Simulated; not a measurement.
# GeS (Pnma): the dielectric response by several routes

Aim: the electronic dielectric constant of GeS (Pnma) by perturbation theory, a sum over states and the RPA step of G0W0.

Calculated with an electronic-structure code; linear response on PBE, plane waves, PAW.

### Step 1. The starting structure

Symmetry: Pnma, No. 62, orthorhombic system. The conventional cell has a = 10.481 Å, b = 3.646 Å, c = 4.299 Å, α = 90.00°, β = 90.00°, γ = 90.00°. Ge has 3 S at 2.44 to 2.45 Å nearest. Nearest to S lie 3 Ge at 2.44 to 2.45 Å. Farther neighbours and most contacts between anions are not listed.

The cell and positions come from the Crystallography Open Database and are kept as given unless a step says otherwise. The default PAW set here is soft_2. Its files were made with PBE.

### Step 2. Response to a homogeneous field

The response to a uniform field gives ε∞, a yardstick for the screening that GW builds on its mesh.

This step: dielectric response by perturbation theory, PBE, plane waves, PAW.

Contents of input.yaml:

```yaml
crystal:
  lattice:
    - [10.481, 0.0, 0.0]
    - [0.0, 3.646, 0.0]
    - [0.0, 0.0, 4.299]
  atoms:
    - { symbol: Ge, position: [0.1221, 0.25, 0.1277] }
    - { symbol: Ge, position: [0.3779, 0.75, 0.6277] }
    - { symbol: Ge, position: [0.6221, 0.25, 0.3723] }
    - { symbol: Ge, position: [0.8779, 0.75, 0.8723] }
    - { symbol: S, position: [0.8495, 0.25, 0.5023] }
    - { symbol: S, position: [0.6505, 0.75, 0.0023] }
    - { symbol: S, position: [0.3495, 0.25, 0.9977] }
    - { symbol: S, position: [0.1505, 0.75, 0.4977] }
kpoints:
  mp_grid: { grid: [2, 6, 6] }
hamiltonian:
  xc: pbe
scf:
  occupations: { method: fixed }
dielectric: {}
```

Started as:

```sh
dft run input.yaml --threads 2 --pin off --max-ram 92160MiB --backend cuda --events-out ev --progress --plain --runs-dir out --devices 1 --max-vram 13GiB  # rebuilt from the run's record
```

Numbers of over 12 decimals in the logs are rounded to 6 here.

Output:

```text
GPUs: using 1 of 1 available (devices: 1).
Engine: dft, x86_64-unknown-linux-gnu
Pseudopotentials: kind: paw
Pseudopotential: Ge, paw, valence charge 14, recommended cutoff 420 eV (normal), Ge.paw
Pseudopotential: S, paw, valence charge 6, recommended cutoff 420 eV (normal), S.paw
Functional definition: PBE
  parameter kappa = 0.804
  parameter beta = 0.066725
  exchange = pbe_x(kappa = kappa, mu = beta*pi^2/3)
  correlation = pbe_c(beta = beta)
device memory: the entry about to start is reckoned to put 1.9 GiB on a device that reports 44.0 GiB free (of which the cap on the GPU budget leaves the run 13.0 GiB)
GPU FFT provider: cuFFT
GPU libraries: cuBLAS 13.8.2, cuFFT 12.4.0, cuSOLVER 12.3.4
Crystal: 8 atoms, lattice volume = 164.281 Å³
Basis set: ecut = 420 eV, 3225 PW (Γ), exchange–correlation on 144×60×60 points (8 copies of the dense FFT grid, shifted against one another)
Bands: 48, of which v1, the nominal top of the filled ones, is band 40 counted from 1 (39 counted from 0)
Symmetry: 8 space group operations
k-points: 40 of 72 (irreducible under 1 space group operation, time reversal used)
Non-local potential: Ge, projectors of the file, l = 0: 2, l = 1: 2, l = 2: 3, l = 3: 1
Non-local potential: S, projectors of the file, l = 0: 2, l = 1: 2, l = 2: 2
PAW form: soft (Blöchl's): semilocal exchange-correlation on the pseudo side does not see the compensation charge
PAW one-centre angular grid: Ge, 590 points (default); XC on 64 Gauss nodes
PAW one-centre angular grid: S, 110 points (default); XC on 64 Gauss nodes
Initial density: superposition of atomic densities (neutral atoms: chi_scale 0, normalization atom), corrected by the library's trained network
Initial wavefunctions: pseudopotential atomic-orbital guess
GPU buffer pool allocated for 64800 grid points (all kernels)
GPU transforms: local potential and band sums: pruned to the plane-wave sphere, on 72×25×30
Functional: x = pbe(κ = 0.804, μ = 0.219515), c = pbe(β = 0.066725)
SCF iter   1: F=—  HF=-20790.246311 eV  |F-HF|=—  |Δ(HF+E_count)|=         —  Δρ=1.79e-3  dr2=8.80e-3  ethr=1.77e-3  ⟨swp⟩=5.0  Hψ=6301  notcnv=0  defer=207
preconditioner: auto → Resta (q_TF=auto, 2.420 Å⁻¹)  ε∞=3.0  [insulator: Δε(μ)=1.106 eV  Ē_g=18.229 eV  n_scr=44 (ndim 8)  ℏωp=25.9 eV  f_vac=0.000  ε∞_Penn≈3.0]
SCF iter   2: F=—  HF=-20790.243305 eV  |F-HF|=—  |Δ(HF+E_count)|=   3.01e-3  Δρ=7.65e-4  dr2=9.20e-4  ethr=1.10e-5  ⟨swp⟩=2.3  Hψ=2880  notcnv=0  defer=233
SCF iter   3: F=—  HF=-20790.243669 eV  |F-HF|=—  |Δ(HF+E_count)|=   3.64e-4  Δρ=2.78e-4  dr2=9.16e-5  ethr=1.15e-6  ⟨swp⟩=2.0  Hψ=2549  notcnv=0  defer=232
SCF iter   4: F=—  HF=-20790.243734 eV  |F-HF|=—  |Δ(HF+E_count)|=   6.48e-5  Δρ=7.71e-5  dr2=7.51e-6  ethr=1.14e-7  ⟨swp⟩=2.0  Hψ=3397  notcnv=0  defer=140
SCF iter   5: F=—  HF=-20790.243831 eV  |F-HF|=—  |Δ(HF+E_count)|=   9.68e-5  Δρ=2.27e-5  dr2=7.35e-7  ethr=9.38e-9  ⟨swp⟩=2.0  Hψ=3397  notcnv=0  defer=124
SCF iter   6: F=—  HF=-20790.243831 eV  |F-HF|=—  |Δ(HF+E_count)|=   5.02e-7  Δρ=7.31e-6  dr2=6.35e-8  ethr=9.18e-10  ⟨swp⟩=2.0  Hψ=3397  notcnv=0  defer=124
SCF iter   7: F=—  HF=-20790.243831 eV  |F-HF|=—  |Δ(HF+E_count)|=   1.03e-7  Δρ=1.25e-6  dr2=2.90e-9  ethr=7.94e-11  ⟨swp⟩=2.0  Hψ=2636  notcnv=0  defer=124
SCF iter   8: F=-20790.243831 eV  HF=-20790.243831 eV  |F-HF|=1.24e-10  |Δ(HF+E_count)|=   2.04e-9  Δρ=2.63e-7  dr2=8.85e-11  ethr=1.00e-12  ⟨swp⟩=7.5  Hψ=7336  notcnv=0
SCF 1 converged in 8 iterations: F = -20790.243831 eV  dr2 = 8.85e-11
  greatest PAW one-centre occupation: 0.998 electrons in one spin orbital (limit 2), on the Ge atom at site 3 (counted from 0), in its partial waves of l = 2
the response reads at least the filled bands of the reference SCF and the lowest empty band at each k-point, and that SCF's band table does not vouch for those bands. The notice of the band table in this run's record says why
device memory: the entry about to start is reckoned to put 0.1 GiB (of the 0.2 GiB reckoned in all, the device holds 0.2 GiB already) on a device that reports 44.2 GiB free (of which the cap on the GPU budget leaves the run 12.9 GiB)
device memory: the entry about to start is reckoned to put 1.8 GiB (of the 2.0 GiB reckoned in all, the device holds 0.2 GiB already) on a device that reports 44.2 GiB free (of which the cap on the GPU budget leaves the run 12.9 GiB)
DFPT response loops at Γ: preconditioner auto → Resta (q_TF=auto, 2.420 Å⁻¹)  ε∞=7.3 (no band partly filled); β = 1.00, the filter's whole step (`scf.mixing.beta` (0.50) is not read by the response loops at its default; to damp them type it under 1.00, their step now; it binds the ground state too); Broyden in place of MSR1
── the response to a field inside a basis, on 6×14×12 k-points: an SCF that follows is theirs, and a resumed run solves both again ──
device memory: the entry about to start is reckoned to put 0.8 GiB on a device that reports 59.8 GiB free (of which the cap on the GPU budget leaves the run 12.9 GiB)
GPU FFT provider: cuFFT
GPU libraries: cuBLAS 13.8.2, cuFFT 12.4.0, cuSOLVER 12.3.4
Bands: 41, of which v1, the nominal top of the filled ones, is band 40 counted from 1 (39 counted from 0)
k-points: 126 of 1008
Initial density: handed on by an earlier stage of this run
Initial wavefunctions: pseudopotential atomic-orbital guess (no wavefunctions were taken with the density)
GPU buffer pool allocated for 64800 grid points (all kernels)
GPU transforms: band sums: pruned to the plane-wave sphere, on 72×25×30
Eigensolver: Dense (126 Hₖ)
SCF iter   1: F=—  HF=-20790.149462 eV  |F-HF|=—  |Δ(HF+E_count)|=         —  Δρ=4.94e-4  dr2=2.19e-4  ethr=1.00e-1
preconditioner: auto → Resta (q_TF=auto, 2.420 Å⁻¹)  ε∞=3.3  [insulator: Δε(μ)=1.254 eV  Ē_g=16.981 eV  n_scr=44 (ndim 8)  ℏωp=25.9 eV  f_vac=0.000  ε∞_Penn≈3.3]
SCF iter   2: F=—  HF=-20790.149503 eV  |F-HF|=—  |Δ(HF+E_count)|=   4.14e-5  Δρ=2.69e-4  dr2=5.65e-5  ethr=2.73e-7
SCF iter   3: F=—  HF=-20790.149531 eV  |F-HF|=—  |Δ(HF+E_count)|=   2.81e-5  Δρ=4.09e-5  dr2=2.87e-6  ethr=7.06e-8
SCF iter   4: F=—  HF=-20790.149531 eV  |F-HF|=—  |Δ(HF+E_count)|=   1.96e-7  Δρ=1.28e-5  dr2=2.80e-7  ethr=3.59e-9
SCF iter   5: F=-20790.149532 eV  HF=-20790.149532 eV  |F-HF|=1.44e-8  |Δ(HF+E_count)|=   3.96e-8  Δρ=4.06e-6  dr2=2.35e-8  ethr=3.50e-10
SCF 1 converged in 5 iterations: F = -20790.149532 eV  dr2 = 2.35e-8
device memory: the entry about to start is reckoned to put 0.1 GiB (of the 0.6 GiB reckoned in all, the device holds 0.5 GiB already) on a device that reports 63.7 GiB free (of which the cap on the GPU budget leaves the run 12.5 GiB)
device memory: the entry about to start is reckoned to put 4.7 GiB on a device that reports 66.8 GiB free (of which the cap on the GPU budget leaves the run 12.7 GiB)
DFPT response loops at Γ: preconditioner auto → Resta (q_TF=auto, 2.420 Å⁻¹)  ε∞=6.9 (no band partly filled); β = 1.00, the filter's whole step (`scf.mixing.beta` (0.50) is not read by the response loops at its default; to damp them type it under 1.00, their step now; it binds the ground state too); Broyden in place of MSR1
SCF converged after 8 iterations
Free energy (F): -20790.243831 eV
Harris-Foulkes:  -20790.243831 eV  (|F-HF|=1.24e-10)
Internal energy: -20790.243831 eV  (E = F + TS)
E sigma→0 (E₀):  -20790.243831 eV
Fermi energy:    7.567810 eV
--- Per-component energies (eV) ---
  E_band       = -599.320545
  E_kinetic    = 865.627471
  E_local      = -10258.205410  (includes V_loc(G=0)·N_el)
  E_nonlocal   = 1772.310350
  E_hartree    = 4431.903424
  E_xc         = -689.977074
  E_vxc        = -606.312247  (∫ρ·V_xc dr)
  E_paw        = -10461.827398  (= ΣΔE_a)
  E_vpaw       = -1236.548588  (= ΣTr[D̂ρ^β])
  E_aug_tail   = 0.001344  (compensation charges beyond the density's cutoff)
  E_ewald      = -6450.076537
  E_smearing   = -0.000000  (= −TS)
  E_closure    = -0.000000  (closes the sum)
  Σ components = -20790.243831   (vs F -20790.243831, Δ=0.00e0)
--- Band table (eV; the first three rows and the last of 40) ---
  k-point 0: bands = [... 36 lower, 5.9018, 6.7191, 6.7272, 7.5678, 8.6943, 10.1432, 10.3491, 10.6185, ... 4 higher]
  k-point 1: bands = [... 36 lower, 5.9876, 6.2600, 7.1550, 7.4597, 8.8337, 9.9540, 10.3707, 10.4353, ... 4 higher]
  k-point 2: bands = [... 36 lower, 5.9744, 7.1021, 7.1693, 7.5414, 9.1554, 9.4744, 9.6899, 10.1499, ... 4 higher]
  k-point 39: bands = [... 36 lower, 6.1320, 6.1320, 6.1320, 6.1320, 10.4098, 10.4098, 10.4098, 10.4098, ... 4 higher]
--- Dielectric response (ions clamped): 3 representative field directions + reference, inside a basis on a mesh of 1008 k-points (Σ response iterations 15) ---
  ε∞ (high-frequency dielectric tensor):
       13.409877     0.000000     0.000000
        0.000000    13.573166     0.000000
        0.000000     0.000000    12.542013
  Born effective charges Z* (e; rows j = field, columns β = displacement):
    site 0:
         2.97969    0.00000    0.12598
        -0.00000    3.20678    0.00000
        -0.76418    0.00000    2.61108
    site 1:
         2.97969    0.00000   -0.12598
         0.00000    3.20678    0.00000
         0.76418    0.00000    2.61108
    site 2:
         2.97969    0.00000   -0.12598
         0.00000    3.20678    0.00000
         0.76418    0.00000    2.61108
    site 3:
         2.97969    0.00000    0.12598
        -0.00000    3.20678    0.00000
        -0.76418    0.00000    2.61108
    site 4:
        -2.97969   -0.00000   -0.79246
        -0.00000   -3.20678   -0.00000
        -0.85478   -0.00000   -2.61108
    site 5:
        -2.97969   -0.00000    0.79246
         0.00000   -3.20678   -0.00000
         0.85478   -0.00000   -2.61108
    site 6:
        -2.97969   -0.00000    0.79246
         0.00000   -3.20678   -0.00000
         0.85478   -0.00000   -2.61108
    site 7:
        -2.97969   -0.00000   -0.79246
        -0.00000   -3.20678   -0.00000
        -0.85478   -0.00000   -2.61108
  Z* charge neutrality: 5.700e-3 e pre-enforcement
  solved inside a basis spanned on kpoints, on 6×14×12 k-points: ε∞ is read to err by 6.4e-2, Z* by 2.0e-2 e (field_mesh: kpoints solves on kpoints); Z* is corrected for what the basis lacks
```

The job ended after 65 s (1 × NVIDIA H100 80GB HBM3 (shared by 6 runs) with 2 threads of AMD EPYC 7R13 (Zen 3), shared host; peak memory 5.1 GiB; 78 s of CPU time).

In the SCF lines HF is the Harris–Foulkes energy and dr2 the Hartree energy of the density residual, in eV; the loop may stop once dr2 is under the threshold and the program's other checks hold. Hψ counts applications of the Hamiltonian.

This step gave:

```yaml
stated_error_of_eps_infinity: 0.064
```

One over ε∞ averages 0.08, well under the quarter of exact exchange in PBE0, which by this rule of thumb may open the gap too far.

High-frequency dielectric tensor:

```
13.41  0.00  0.00
 0.00 13.57  0.00
 0.00  0.00 12.54
```

Born effective charge (e), principal values of the symmetric part by kind of site:

| atom | atoms with these values | low | middle | high | mean |
| --- | --- | --- | --- | --- | --- |
| Ge1 | 4 | 2.43 | 3.16 | 3.21 | 2.93 |
| S5 | 4 | -3.64 | -3.21 | -1.95 | -2.93 |

In full for S5:

```
-2.98  0.00 -0.79
 0.00 -3.21  0.00
-0.85  0.00 -2.61
```

### Step 3. Independent-particle spectrum

The independent-particle spectrum shows where the oscillator strength lies, before excitons and local fields.

This step: independent-particle optics on PBE, plane waves, PAW.

Changes to input.yaml since step 2:

```diff
@@ -20,2 +20,4 @@
   occupations: { method: fixed }
-dielectric: {}
+  n_extra_bands: 112
+output:
+  optics: { e_range: [0, 25], de: 0.1, sigma: 0.2 }
```

Output:

```text
[...]
GPUs: using 1 of 1 available (devices: 1).
[...]
GPU FFT provider: cuFFT
GPU libraries: cuBLAS 13.8.2, cuFFT 12.4.0, cuSOLVER 12.3.4
Crystal: 8 atoms, lattice volume = 164.281 Å³
Basis set: ecut = 420 eV, 3225 PW (Γ)
Bands: 152, of which v1, the nominal top of the filled ones, is band 40 counted from 1 (39 counted from 0)
Symmetry: 8 space group operations
[...]
k-points: 32 of 72
[...]
GPU buffer pool allocated for 54000 grid points (all kernels)
[...]
SCF iter   1: F=—  HF=-20790.247310 eV  |F-HF|=—  |Δ(HF+E_count)|=         —  Δρ=1.81e-3  dr2=9.11e-3  ethr=1.77e-3  ⟨swp⟩=4.0  Hψ=16603  notcnv=0  defer=3385
[...]
SCF iter   9: F=-20790.243896 eV  HF=-20790.243896 eV  |F-HF|=7.28e-12  |Δ(HF+E_count)|=  5.09e-11  Δρ=7.05e-8  dr2=5.92e-12  ethr=1.00e-12  ⟨swp⟩=12.0  Hψ=34605  notcnv=0
SCF 1 converged in 9 iterations: F = -20790.243896 eV  dr2 = 5.92e-12
[...]
Optics k sum: 0 of 32 k-points
Optics k sum: 2 of 32 k-points
[...]
Optics k sum: 32 of 32 k-points
[...]
SCF converged after 9 iterations
Free energy (F): -20790.243896 eV
[...]
Internal energy: -20790.243896 eV  (E = F + TS)
E sigma→0 (E₀):  -20790.243896 eV
Fermi energy:    7.567809 eV
[...]
--- Band table (eV; the first three rows and the last of 32) ---
  k-point 0: bands = [... 36 lower, 5.9018, 6.7191, 6.7272, 7.5678, 8.6943, 10.1432, 10.3491, 10.6185, ... 108 higher]
  k-point 1: bands = [... 36 lower, 5.9876, 6.2600, 7.1550, 7.4597, 8.8337, 9.9540, 10.3707, 10.4353, ... 108 higher]
  k-point 2: bands = [... 36 lower, 5.9744, 7.1021, 7.1693, 7.5414, 9.1554, 9.4744, 9.6899, 10.1499, ... 108 higher]
  k-point 31: bands = [... 36 lower, 6.1320, 6.1320, 6.1320, 6.1320, 10.4098, 10.4098, 10.4098, 10.4098, ... 108 higher]
```

Run time: 45 s. Hardware: 1 × NVIDIA H100 80GB HBM3 (shared by 6 runs) with 2 threads; peak memory 2.6 GiB.

This step gave:

* ε∞ without local fields (xx, yy, zz): 14.52, 14.42, 13.70
* electrons in the f-sum (xx, yy, zz): 41.77, 41.83, 41.73
* bands in the explicit sum (the static value is completed to all bands): 152

The sum gives ε∞ = 14.52, 14.42 and 13.70 without local fields.

The ε₂ has structure finer than the step of the table below, so its rows give means over 0.5 eV, whole bins alone (the curve runs from 0 to 25 eV). Peaks (eV: height): xx 2.40: 17.2, 4.10: 21.1; yy 2.80: 20.7, 4.20: 20.2; zz 4.00: 22.7.

Independent particles, no local fields, Gaussian width 0.2 eV. Table of ε₂ by photon energy; means over each step:

| photon energy (eV) | xx | yy | zz |
| --- | --- | --- | --- |
| 0.5 | 0 | 0 | 8.9e-5 |
| 1.0 | 0.00577 | 4.7e-4 | 0.0623 |
| 1.5 | 2.33 | 0.490 | 2.10 |
| 2.0 | 12.6 | 6.05 | 7.24 |
| 2.5 | 16.2 | 16.6 | 11.2 |
| 3.0 | 13.5 | 19.9 | 14.6 |
| 3.5 | 13.1 | 17.9 | 18.3 |
| 4.0 | 19.4 | 19.1 | 22.1 |
| 4.5 | 15.7 | 19.0 | 18.6 |
| 5.0 | 13.8 | 14.0 | 12.2 |
| 5.5 | 12.3 | 12.3 | 10.2 |
| 6.0 | 8.86 | 10.2 | 7.73 |
| 6.5 | 5.97 | 6.17 | 5.81 |
| 7.0 | 4.49 | 4.57 | 4.67 |
| 7.5 | 4.13 | 3.64 | 3.34 |
| 8.0 | 3.64 | 3.27 | 2.93 |
| 8.5 | 3.17 | 2.72 | 2.83 |
| 9.0 | 2.86 | 2.48 | 3.18 |
| 9.5 | 3.00 | 2.36 | 3.14 |
| 10.0 | 3.06 | 2.02 | 2.37 |
| 10.5 | 2.26 | 1.95 | 2.46 |
| 11.0 | 1.71 | 1.74 | 2.40 |
| 11.5 | 1.45 | 1.41 | 2.03 |
| 12.0 | 1.25 | 1.08 | 1.52 |
| 12.5 | 1.01 | 0.912 | 1.13 |
| 13.0 | 0.785 | 0.738 | 0.888 |
| 13.5 | 0.659 | 0.601 | 0.759 |
| 14.0 | 0.592 | 0.582 | 0.637 |
| 14.5 | 0.557 | 0.549 | 0.527 |
| 15.0 | 0.529 | 0.491 | 0.460 |
| 15.5 | 0.449 | 0.439 | 0.443 |
| 16.0 | 0.409 | 0.392 | 0.391 |
| 16.5 | 0.364 | 0.348 | 0.368 |
| 17.0 | 0.324 | 0.311 | 0.343 |
| 17.5 | 0.294 | 0.278 | 0.289 |
| 18.0 | 0.245 | 0.239 | 0.258 |
| 18.5 | 0.215 | 0.214 | 0.221 |
| 19.0 | 0.194 | 0.186 | 0.172 |
| 19.5 | 0.181 | 0.159 | 0.154 |
| 20.0 | 0.155 | 0.140 | 0.132 |
| 20.5 | 0.135 | 0.123 | 0.124 |
| 21.0 | 0.111 | 0.105 | 0.107 |
| 21.5 | 0.0976 | 0.0898 | 0.0934 |
| 22.0 | 0.0856 | 0.0842 | 0.0838 |
| 22.5 | 0.0729 | 0.0751 | 0.0748 |
| 23.0 | 0.0678 | 0.0630 | 0.0656 |
| 23.5 | 0.0621 | 0.0525 | 0.0576 |
| 24.0 | 0.0536 | 0.0461 | 0.0522 |
| 24.5 | 0.0481 | 0.0430 | 0.0478 |

Independent particles, no local fields, Gaussian width 0.2 eV. Loss function against photon energy; read off at these points:

| photon energy (eV) | xx | yy | zz |
| --- | --- | --- | --- |
| 1.00 | 0 | 0 | 1.2e-4 |
| 1.50 | 0.00258 | 5.3e-4 | 0.00449 |
| 2.00 | 0.0211 | 0.00896 | 0.0170 |
| 2.50 | 0.0393 | 0.0212 | 0.0262 |
| 3.00 | 0.0526 | 0.0368 | 0.0321 |
| 3.50 | 0.0485 | 0.0476 | 0.0370 |
| 4.00 | 0.0424 | 0.0470 | 0.0418 |
| 4.50 | 0.0659 | 0.0515 | 0.0513 |
| 5.00 | 0.0710 | 0.0689 | 0.0729 |
| 5.50 | 0.0734 | 0.0735 | 0.0843 |
| 6.00 | 0.0813 | 0.0678 | 0.0901 |
| 6.50 | 0.0999 | 0.0800 | 0.117 |
| 7.00 | 0.139 | 0.107 | 0.122 |
| 7.50 | 0.167 | 0.133 | 0.169 |
| 8.00 | 0.187 | 0.157 | 0.218 |
| 8.50 | 0.210 | 0.181 | 0.291 |
| 9.00 | 0.249 | 0.229 | 0.264 |
| 9.50 | 0.266 | 0.226 | 0.237 |
| 10.00 | 0.220 | 0.268 | 0.292 |
| 10.50 | 0.221 | 0.281 | 0.309 |
| 11.00 | 0.246 | 0.282 | 0.293 |
| 11.50 | 0.294 | 0.282 | 0.277 |
| 12.00 | 0.318 | 0.309 | 0.277 |
| 12.50 | 0.334 | 0.366 | 0.299 |
| 13.00 | 0.379 | 0.397 | 0.373 |
| 13.50 | 0.491 | 0.506 | 0.426 |
| 14.00 | 0.611 | 0.674 | 0.506 |
| 14.50 | 0.796 | 0.804 | 0.598 |
| 15.00 | 0.871 | 0.907 | 0.829 |
| 15.50 | 1.07 | 1.15 | 1.02 |
| 16.00 | 1.34 | 1.35 | 1.29 |
| 16.50 | 1.64 | 1.74 | 1.68 |
| 17.00 | 2.09 | 2.14 | 1.88 |
| 17.50 | 2.57 | 2.81 | 2.52 |
| 18.00 | 3.52 | 3.72 | 3.26 |
| 18.50 | 4.54 | 4.56 | 4.12 |
| 18.90 | 5.05 | 5.23 | 5.56 |
| 19.00 | 4.98 | 5.24 | 5.93 |
| 19.10 | 4.88 | 5.24 | 6.08 |
| 19.20 | 4.76 | 5.25 | 5.97 |
| 19.50 | 4.62 | 5.05 | 5.32 |
| 20.00 | 3.82 | 3.61 | 3.87 |
| 20.50 | 2.88 | 2.51 | 2.56 |
| 21.00 | 1.82 | 1.68 | 1.74 |
| 21.50 | 1.20 | 1.05 | 1.12 |
| 22.00 | 0.835 | 0.774 | 0.797 |
| 22.50 | 0.566 | 0.583 | 0.581 |
| 23.00 | 0.430 | 0.405 | 0.421 |
| 23.50 | 0.338 | 0.283 | 0.308 |
| 24.00 | 0.249 | 0.208 | 0.239 |
| 24.50 | 0.189 | 0.170 | 0.188 |
| 25.00 | 0.158 | 0.132 | 0.157 |

(Part 1 of 2 ends here.)

[Paths, hosts, dates, memory and timing lines, banners, echoed tables and standing remarks are left out of the program output.]

[Logs are printed without paths, hosts, clocks, repeated set-up lines and the standing remarks that a program may print on its own settings, such as how far it seeks lower states.]

[Runs of the session that timed out or met a known fault of the program may be left out.]

[Cells called generated may have been cut or substituted from an entry of the Crystallography Open Database or the Materials Project.]

[Hosts, paths, dates, database ids (printed as entryN), source tags and the programs' standing remarks are cut or masked in the printed files.]
